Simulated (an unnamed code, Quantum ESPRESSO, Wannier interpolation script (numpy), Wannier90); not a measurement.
# Spin Hall response of NbC, part 3 of 3

Wanted: a Wannier model of NbC with spin–orbit coupling and its spin Hall conductivity.

Quantum ESPRESSO and Wannier90; PBE, plane waves, spinors with spin–orbit coupling; Wannier interpolation.

So far. Step 8 (Interpolation on dense meshes): The model follows the run's bands within 1.5 eV of the Fermi energy to 18 meV r.m.s. and 116 meV at worst, inside the 50 and 400 meV that were set as limits. Step 8 (Interpolation on dense meshes): On the meshes from coarse to fine the spin Hall component z:xy at 300 K reads -103, -110 and -105 (hbar/e) S/cm. The last step changes it by about 5 %.

## 9. Spin Hall conductivity by postw90

Level of this step: PBE plane-wave DFT on spinors with spin-orbit coupling, PseudoDojo norm-conserving fully relativistic potentials; Wannier interpolation, rigid bands, intrinsic parts (Wannier90).

postw90 gives one component by its own formula, as a check of size and sign.

w.win reads:

```
(the same file with)
berry = true
berry_task = shc
shc_method = qiao
berry_kmesh = 20 20 20
shc_alpha = 1
shc_beta = 2
shc_gamma = 3
kubo_adpt_smr = false
kubo_smr_fixed_en_width = 0.1
fermi_energy_min = 17.9595
fermi_energy_max = 19.9595
fermi_energy_step = 0.1
```

Run with:

```
$ OMP_NUM_THREADS=1 mpirun -n 2 postw90.x w > shc.out
```

Output:

```text
[excerpt: banners, tables of k-points and intermediate centres left out]
                                    SYSTEM
                                    ------
                              Lattice Vectors (Ang)
                    a_1     0.000000   2.234550   2.234550
                    a_2     2.234550   0.000000   2.234550
                    a_3     2.234550   2.234550   0.000000
                   Unit Cell Volume:      22.31517  (Ang^3)
                        Reciprocal-Space Vectors (Ang^-1)
                    b_1    -1.405917   1.405917   1.405917
                    b_2     1.405917  -1.405917   1.405917
                    b_3     1.405917   1.405917  -1.405917
 *----------------------------------------------------------------------------*
 |   Site       Fractional Coordinate          Cartesian Coordinate (Ang)     |
 +----------------------------------------------------------------------------+
 | nb   1   0.00000   0.00000   0.00000   |    0.00000   0.00000   0.00000    |
 | c    1   0.50000   0.50000   0.50000   |    2.23455   2.23455   2.23455    |
 *----------------------------------------------------------------------------*
 *-------------------------------- POSTW90 -----------------------------------*
 |  Number of Wannier Functions               :                26             |
 |  Number of electrons per state             :                 1             |
 |  Scissor shift applied to conduction bands :             0.000             |
 |  Number of valence bands                   :       not defined             |
 |  Fermi energy     :      21 steps from   17.959 to   19.959 eV             |
 |  Output verbosity (1=low, 5=high)          :                 1             |
 |  Timing Level (1=low, 5=high)              :                 1             |
[... cut ...]
 +----------------------------------------------------------------------------+
 | Completeness relation is fully satisfied [Eq. (B1), PRB 56, 12847 (1997)]  |
 +----------------------------------------------------------------------------+
 |                  b_k Vectors (Ang^-1) and Weights (Ang^2)                  |
 |                  ----------------------------------------                  |
 |            No.         b_k(x)      b_k(y)      b_k(z)        w_b           |
 |            ---        --------------------------------     --------        |
 +----------------------------------------------------------------------------+
 |                           b_k Directions (Ang^-1)                          |
 |                           -----------------------                          |
 |            No.           x           y           z                         |
 |            ---        --------------------------------                     |
 +----------------------------------------------------------------------------+
 Reading restart information from file w.chk :
 written on   at 19:28:29 ... done
 Reading overlaps from w.mmn in get_AA_R
 Reading spin matrices from w.spn in get_SS_R : Created
 Reading spin matrices from w.spn in get_SHC_R : Created
 Reading overlaps from w.mmn in get_SHC_R
 Properties calculated in module  b e r r y
   * Spin Hall Conductivity
     Qiao's SHC (Phys.Rev.B 98.214402)
     Fermi energy scan
 Calculation started
   k-points       wall      diff
 Interpolation grid: 20 20 20
 Using fixed smearing
       fixed smearing width    0.100 eV
 Output data files related to Spin Hall conductivity:
   * w-shc-fermiscan.dat
 All done: postw90 exiting
```

T = 0 K, mesh [20, 20, 20]. The spin Hall conductivity, z:xy by shift of the Fermi energy, zero at the Fermi energy typed for the model:

```
shift of the Fermi energy (eV)  spin Hall conductivity, z:xy ((hbar/e) S/cm)
                        -1.000                                         -99.9
                        -0.900                                         -87.9
                        -0.800                                         -83.6
                        -0.700                                         -2294
                        -0.600                                           -79
                        -0.500                                         -76.7
                        -0.400                                         -76.6
                        -0.300                                         -76.8
                        -0.200                                           -93
                        -0.100                                         -77.5
                         0.000                                         -72.7
                         0.100                                          -137
                         0.200                                         -63.7
                         0.300                                         -62.6
                         0.400                                         -60.4
                         0.500                                         -72.1
                         0.600                                          22.1
                         0.700                                          -497
                         0.800                                         -77.3
                         0.900                                         -76.7
                         1.000                                         -77.8
```

The scan is centred on the Fermi energy typed for the model. At zero temperature and on this coarse mesh it is a rough check: at zero shift it gives -72.7, and the dense sum at 300 K gave -105 for this component, at a Fermi energy moved by +48 meV. The two also damp close pairs of states differently (0.1 and 0.02 eV), which matters where spin–orbit splittings are that small.

## 10. By hand

The volume an atom is 11.16 Å³, and its cube root, d = 2.23 Å, serves as a length scale. One conductance quantum over that length gives (e²/h)/d = 3.874×10⁻⁵ S / 2.23×10⁻⁸ cm = 1737 S/cm. The computed -105 (ħ/e) × S/cm is -0.06 of that. For a sample with a resistivity of 50 μΩ cm (σ = 2×10⁴ S/cm, a value assumed for the example) the spin Hall angle, θ = (2e/ħ) σ_s/σ, would be 2 × -105/20000 = -1.1 %; authors who leave out the factor 2 quote half of that.

## 11. Results

```yaml
spin_hall_conductivity_z_xy_spin_current_field_at_300_k: -105 (hbar/e) S/cm
wannier_functions: 26, miss along the path 18 meV r.m.s. near the Fermi energy
```

**Reading.** The spin Hall conductivity z:xy is -105 (hbar/e) S/cm. Within ±1.0 eV this spin Hall component is largest in size, about -251, with the Fermi energy shifted by -0.85 eV; away from zero shift the mesh wasn't checked. Only the intrinsic part is computed; wherever there are carriers, scattering adds side-jump and skew parts of either sign.

[Logs and program files are shortened in this print: banners, set-up blocks, solver, clock and traceback lines can be left out without a mark of their own.]

[Logs are printed without paths, hosts, clocks, repeated set-up lines and the standing remarks that a program may print on its own settings, such as how far it seeks lower states.]

[Hosts, paths, dates, database ids (printed as entryN), source tags and the programs' standing remarks are cut or masked in the printed files.]

[Where a cell is said to come from a database of computed structures, the database is the Materials Project.]

[Lattice constants of own cells that a recipe calls measured were typed without a cited source.]

[This study's Quantum ESPRESSO runs used version 7.5.]
